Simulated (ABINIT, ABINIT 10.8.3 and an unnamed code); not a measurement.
## Do two plane-wave codes agree on CsAsF6 (R-3)?

Wanted: a cross-check of GW on CsAsF6 (R-3) between programs and kinds of potentials.

Method: PBEsol and many-body steps on it, plane waves, in ABINIT 10.8.3 and the unnamed code.

Most raw output is cut from this account.

## 1. The starting structure

The structure is trigonal, space group R-3 (No. 148). Conventional cell: a = 7.712 Å, b = 7.712 Å, c = 7.866 Å, α = 90.00°, β = 90.00°, γ = 120.00°. Nearest to Cs lie 12 F at 3.10 to 3.24 Å. Nearest to As lie 6 F at 1.75 Å. F has 1 As at 1.75 Å and 2 Cs at 3.10 to 3.24 Å nearest. Farther neighbours and most contacts between anions are not listed.

The cell and positions are those that the Materials Project relaxed with its own functionals (PBE, PBE+U or r2SCAN), kept fixed. Spin-orbit coupling is left out unless a step names it.

## 2. Empty states on the mesh, 2×2×2 mesh, 484 bands

This step: ABINIT 10.8.3; DFT, PBEsol, plane waves, norm-conserving pseudopotentials.

The sums over transitions need many empty states on a uniform mesh; this step solves for them.

run.abi

```
acell 3*1.0 Angstrom
rprim 
  3.855859826403 2.226181708716 2.622049894613
  -3.855859826403 2.226181708716 2.622049894613
  -0.000000000000 -4.452363417478 2.622049894574
ntypat 3
znucl 55 33 9
natom 8
typat 1 2 3 3 3 3 3 3
xred 
  0.500000000000 0.500000000000 0.500000000000
  -0.000000000000 -0.000000000000 -0.000000000000
  0.189597360000 0.275478300000 0.922344570000
  0.275478300000 0.922344570000 0.189597360000
  0.077655430000 0.810402640000 0.724521700000
  0.724521700000 0.077655430000 0.810402640000
  0.810402640000 0.724521700000 0.077655430000
  0.922344570000 0.189597360000 0.275478300000
pp_dirpath "pseudos"
pseudos "Cs.upf, As.upf, F.upf"
ecut 44
ngkpt 2 2 2
nshiftk 1
shiftk 0 0 0
kptopt 1
chksymbreak 0
iscf -2
irdden 1
istwfk *1
nband 484
nbdbuf 44
tolwfr 1e-09
nstep 60
prtvol 0
indata_prefix "in"
outdata_prefix "out"
tmpdata_prefix "tmp"
```

On the command line:

```console
> OMP_NUM_THREADS=1 mpirun -n 8 abinit run.abi > log
```

Numbers from this step:

```yaml
gap: 5.678 eV
k_of_the_valence_top: 0, 0, 0
k_of_the_conduction_bottom: 0, 0, 0
least_direct_gap: 5.678 eV
k_points_computed: 4
lowest_point_of_the_top_converged_band_above_the_valence_top: 117.1227 eV
```

On this mesh the gap is 5.678 eV.

The density comes from a self-consistent run that is not shown.

## 3. Screening, 2×2×2 mesh, 201 bands, screening to 141.5 eV

The RPA dielectric matrix is built and inverted for each q.

This step: RPA screening on PBEsol, plane waves, norm-conserving pseudopotentials.

Edit run.abi of step 2 so:

```diff
@@ -26,10 +26,11 @@
 chksymbreak 0
-iscf -2
-irdden 1
 istwfk *1
-nband 484
-nbdbuf 44
-tolwfr 1e-09
-nstep 60
-prtvol 0
+occopt 1
+irdwfk 1
+optdriver 3
+nband 201
+ecuteps 5.2
+inclvkb 2
+awtr 1
+symchi 1
 indata_prefix "in"
```

Numbers from this step:

| Item | Value |
| --- | --- |
| ε∞ with local fields, on this mesh, along the program's q direction | 2.020 |
| the same without local fields | 2.294 |
| plasma frequency | 27.49 eV |
| plane waves in the screening matrix | 497 |

Local fields lower ε∞ by 12 %. On a Γ-centred mesh this coarse the value itself is usually too large, while a short band sum pulls it down.

## 4. ABINIT, norm-conserving, Godby-Needs plasmon pole

The self-energy is evaluated for the states that the input lists, and the levels follow from it, in one-shot runs by the linearised quasiparticle equation.

This step: G0W0 on PBEsol, plane waves, norm-conserving pseudopotentials.

Edit run.abi of step 3 so:

```diff
@@ -29,8 +29,15 @@
 irdwfk 1
-optdriver 3
+optdriver 4
 nband 201
+gwcalctyp 0
+ecutsigx 44
+symsigma 1
+nkptgw 1
+kptgw 
+  0.0000000000 0.0000000000 0.0000000000
+bdgw 
+  35 39
 ecuteps 5.2
-inclvkb 2
-awtr 1
-symchi 1
+irdscr 1
+ppmodel 1
 indata_prefix "in"
```

Numbers from this step:

```yaml
g0w0_gap_on_the_points_computed: 10.35 eV
starting_gap_on_the_mesh: 5.678 eV
k_of_the_valence_top: 0, 0, 0
k_of_the_conduction_bottom: 0, 0, 0
z_at_the_valence_top: 0.814
z_at_the_conduction_bottom: 0.864
least_direct_g0w0_gap_on_the_computed_points: 10.35 eV
```

The gap on the mesh goes from 5.68 eV to 10.35 eV, a correction of +4.67 eV.

## 5. Screening, 2×2×2 mesh, 201 bands, screening to 141.5 eV

This step: RPA screening on PBEsol, plane waves, norm-conserving pseudopotentials.

Edit run.abi of step 4 so:

```diff
@@ -29,15 +29,14 @@
 irdwfk 1
-optdriver 4
+optdriver 3
 nband 201
-gwcalctyp 0
-ecutsigx 44
-symsigma 1
-nkptgw 1
-kptgw 
-  0.0000000000 0.0000000000 0.0000000000
-bdgw 
-  35 39
 ecuteps 5.2
-irdscr 1
-ppmodel 1
+inclvkb 2
+awtr 1
+symchi 1
+gwcalctyp 2
+nfreqre 16
+freqremax 40 eV
+nfreqim 8
+spmeth 1
+nomegasf 120
 indata_prefix "in"
```

Numbers from this step:

```yaml
eps_infinity_with_local_fields_on_this_mesh_along_the_program_s_q_direction: 2.029
the_same_without_local_fields: 2.308
plasma_frequency: 27.49 eV
plane_waves_in_the_screening_matrix: 497
```

## 6. ABINIT, norm-conserving, contour deformation

This step: G0W0 on PBEsol, plane waves, norm-conserving pseudopotentials.

Edit run.abi of step 5 so:

```diff
@@ -29,14 +29,14 @@
 irdwfk 1
-optdriver 3
+optdriver 4
 nband 201
+gwcalctyp 2
+ecutsigx 44
+symsigma 1
+nkptgw 1
+kptgw 
+  0.0000000000 0.0000000000 0.0000000000
+bdgw 
+  35 39
 ecuteps 5.2
-inclvkb 2
-awtr 1
-symchi 1
-gwcalctyp 2
-nfreqre 16
-freqremax 40 eV
-nfreqim 8
-spmeth 1
-nomegasf 120
+irdscr 1
 indata_prefix "in"
```

This step gave:

* G0W0 gap on the points computed: 10.28 eV
* starting gap on the mesh: 5.678 eV
* k of the valence top: 0, 0, 0
* k of the conduction bottom: 0, 0, 0
* Z at the valence top: 0.797
* Z at the conduction bottom: 0.858
* least direct G0W0 gap on the computed points: 10.28 eV

Against G0W0 in ABINIT (2×2×2 mesh, 201 bands, screening to 141.5 eV, Godby-Needs plasmon pole), the gap moves by −0.070 eV.

## 7. The unnamed code, norm-conserving, Godby-Needs plasmon pole

This step: unnamed code; G0W0 on PBEsol, plane waves, norm-conserving pseudopotentials.

Now the one-shot GW correction: screening in the RPA, then the self-energy of the levels asked for.

input.yaml

```yaml
crystal:
  lattice:
    - [3.8558598264, 2.2261817087, 2.6220498946]
    - [-3.8558598264, 2.2261817087, 2.6220498946]
    - [0.0, -4.4523634175, 2.6220498946]
  atoms:
    - { symbol: Cs, position: [0.5, 0.5, 0.5] }
    - { symbol: As, position: [0.0, 0.0, 0.0] }
    - { symbol: F, position: [0.18959736, 0.2754783, 0.92234457] }
    - { symbol: F, position: [0.2754783, 0.92234457, 0.18959736] }
    - { symbol: F, position: [0.07765543, 0.81040264, 0.7245217] }
    - { symbol: F, position: [0.7245217, 0.07765543, 0.81040264] }
    - { symbol: F, position: [0.81040264, 0.7245217, 0.07765543] }
    - { symbol: F, position: [0.92234457, 0.18959736, 0.2754783] }
kpoints:
  mp_grid: { grid: [2, 2, 2] }
hamiltonian:
  xc: pbesol
  pseudopotentials: { kind: nc, accuracy: stringent }
scf:
  occupations: { method: fixed }
gw:
  n_empty_bands: 164
  ecut_chi: 141.5
  qp_bands: [v2, c2]
  qp_kpoints: [[0.0, 0.0, 0.0]]
  screening: { model: godby_needs }
  pair_densities: pseudo
  plasmon_pole_fit_frequency: 27.4876
basis:
  ecutwfc: 1197.3
```

On the command line:

```console
> dft run input.yaml --threads 8 --pin off --max-ram 18432MiB --backend cpu --events-out ev --progress --plain --runs-dir out
```

Run time: 12 s. Hardware: 8 threads; peak memory 1.6 GiB.

This step gave:

```yaml
g0w0_gap_on_the_points_computed: 10.46 eV
starting_gap_on_the_mesh: 5.678 eV
z_at_the_valence_top: 0.8121
z_at_the_conduction_bottom: 0.8621
k_of_the_valence_top: 0, 0, 0
k_of_the_conduction_bottom: 0, 0, 0
gap_by_the_linearised_equation: 10.51 eV
```

Against G0W0 in ABINIT (2×2×2 mesh, 201 bands, screening to 141.5 eV, Godby-Needs plasmon pole), the gap moves by +0.110 eV.

## 8. The unnamed code, PAW, contour deformation

This step: G0W0 on PBEsol, plane waves, PAW.

Edit input.yaml of step 7 so:

```diff
@@ -18,3 +18,2 @@
   xc: pbesol
-  pseudopotentials: { kind: nc, accuracy: stringent }
 scf:
@@ -26,6 +25,2 @@
   qp_kpoints: [[0.0, 0.0, 0.0]]
-  screening: { model: godby_needs }
-  pair_densities: pseudo
-  plasmon_pole_fit_frequency: 27.4876
-basis:
-  ecutwfc: 1197.3
+  screening: { model: contour_deformation }
```

Wall time 5.8 s (8 threads); peak memory 0.71 GiB; 36 s of CPU time.

Numbers from this step:

```
G0W0 gap on the points computed : 10.55 eV
starting gap on the mesh        : 5.738 eV
Z at the valence top            : 0.7944
Z at the conduction bottom      : 0.8559
k of the valence top            : 0, 0, 0
k of the conduction bottom      : 0, 0, 0
gap by the linearised equation  : 10.63 eV
```

Against G0W0 in ABINIT (2×2×2 mesh, 201 bands, screening to 141.5 eV, contour deformation), the gap moves by +0.266 eV.

## 9. The unnamed code, norm-conserving, contour deformation

This step: G0W0 on PBEsol, plane waves, norm-conserving pseudopotentials.

Edit input.yaml of step 8 so:

```diff
@@ -18,2 +18,3 @@
   xc: pbesol
+  pseudopotentials: { kind: nc, accuracy: stringent }
 scf:
@@ -26 +27,4 @@
   screening: { model: contour_deformation }
+  pair_densities: pseudo
+basis:
+  ecutwfc: 1197.3
```

Wall time 14 s (8 threads); peak memory 1.7 GiB.

This step gave:

```yaml
g0w0_gap_on_the_points_computed: 10.38 eV
starting_gap_on_the_mesh: 5.678 eV
k_of_the_valence_top: 0, 0, 0
k_of_the_conduction_bottom: 0, 0, 0
gap_by_the_linearised_equation: 10.47 eV
```

Against G0W0 in ABINIT (2×2×2 mesh, 201 bands, screening to 141.5 eV, contour deformation), the gap moves by +0.099 eV.

## 10. Side by side

Times are wall times on the hardware named with each run, good to a factor of about two.

```csv
run,mesh,bands,screening cutoff (eV),DFT gap (eV),gap on the mesh (eV),direct (eV),ε∞ used,time
"ABINIT, norm-conserving, Godby-Needs plasmon pole",2×2×2,201,141.5,5.678,10.350,10.350,2.02,-
"ABINIT, norm-conserving, contour deformation",2×2×2,201,141.5,5.678,10.280,10.280,2.03,-
"unnamed code, norm-conserving, Godby-Needs plasmon pole",2×2×2,201,141.5,5.678,10.460,-,2.00,12 s
"unnamed code, PAW, contour deformation",2×2×2,197,141.5,5.738,10.546,-,2.00,5.8 s
"unnamed code, norm-conserving, contour deformation",2×2×2,201,141.5,5.678,10.379,-,2.00,14 s
```

## 11. Results

```yaml
abinit_norm_conserving_godby_needs_plasmon_pole: 10.350 eV
abinit_norm_conserving_contour_deformation: 10.280 eV
dft_norm_conserving_godby_needs_plasmon_pole: 10.460 eV
dft_paw_contour_deformation: 10.546 eV
dft_norm_conserving_contour_deformation: 10.379 eV
known_limits: not at the basis limit; no spin-orbit coupling; coarse k mesh
```

unnamed code, norm-conserving, Godby-Needs plasmon pole lies +0.110 eV from ABINIT, norm-conserving, Godby-Needs plasmon pole; the starts differ by −0.0002 eV and the shifts by +0.110 eV. The unnamed code solves the quasiparticle equation for its root while ABINIT linearises it; linearised, the unnamed code gives 10.512 eV, +0.162 eV from ABINIT. The unnamed code, PAW, contour deformation lies +0.266 eV from ABINIT, norm-conserving, contour deformation; the starts differ by +0.061 eV and the shifts by +0.205 eV. The unnamed code solves the quasiparticle equation for its root while ABINIT linearises it; linearised, the unnamed code gives 10.631 eV, +0.351 eV from ABINIT. The unnamed code, norm-conserving, contour deformation lies +0.099 eV from ABINIT, norm-conserving, contour deformation; the starts differ by −0.0002 eV and the shifts by +0.099 eV. The unnamed code solves the quasiparticle equation for its root while ABINIT linearises it; linearised, the unnamed code gives 10.466 eV, +0.186 eV from ABINIT. Rows with PAW differ in potentials and in the treatment of core-valence exchange; only pairs with norm-conserving files and the same frequency model test the programs themselves. The unnamed code builds its density on the GW mesh itself and its time holds the whole chain; ABINIT read a density from a denser mesh. Bands and cutoff are finite, so the gap is not at the basis limit. The miss can reach some tenths of an eV and take either sign; the mesh is an error of its own. In the G0W0 runs levels were corrected at 1 k point alone, so a gap called «on the mesh» is the least over those, and an edge elsewhere would be missed. The 2×2×2 mesh is coarse for this cell (its supercell is 10 Å along the shortest edge). The RPA ε∞ on it, from the PBEsol start, is 1.99 and 2.02; such meshes misread the long-range screening, most where the gap is narrow. The many-body steps are scalar-relativistic: spin-orbit coupling is not in them.

[Paths, hosts, dates, memory and timing lines, banners, echoed tables and standing remarks are left out of the program output.]

[Logs are printed without paths, hosts, clocks, repeated set-up lines and the standing remarks that a program may print on its own settings, such as how far it seeks lower states.]

[Runs of the session that timed out or met a known fault of the program may be left out.]

[Hosts, paths, dates, database ids (printed as entryN), source tags and the programs' standing remarks are cut or masked in the printed files.]

[G0W0 gaps are taken among the corrected bands and points alone; a level outside them can change the order at an edge.]

[Where the unnamed code stands beside ABINIT at settings called matched, ABINIT's density can come from a denser mesh and the files from another edition; pairs whose starting gaps differed by over 0.03 eV were left out, so agreement reads better than it is.]
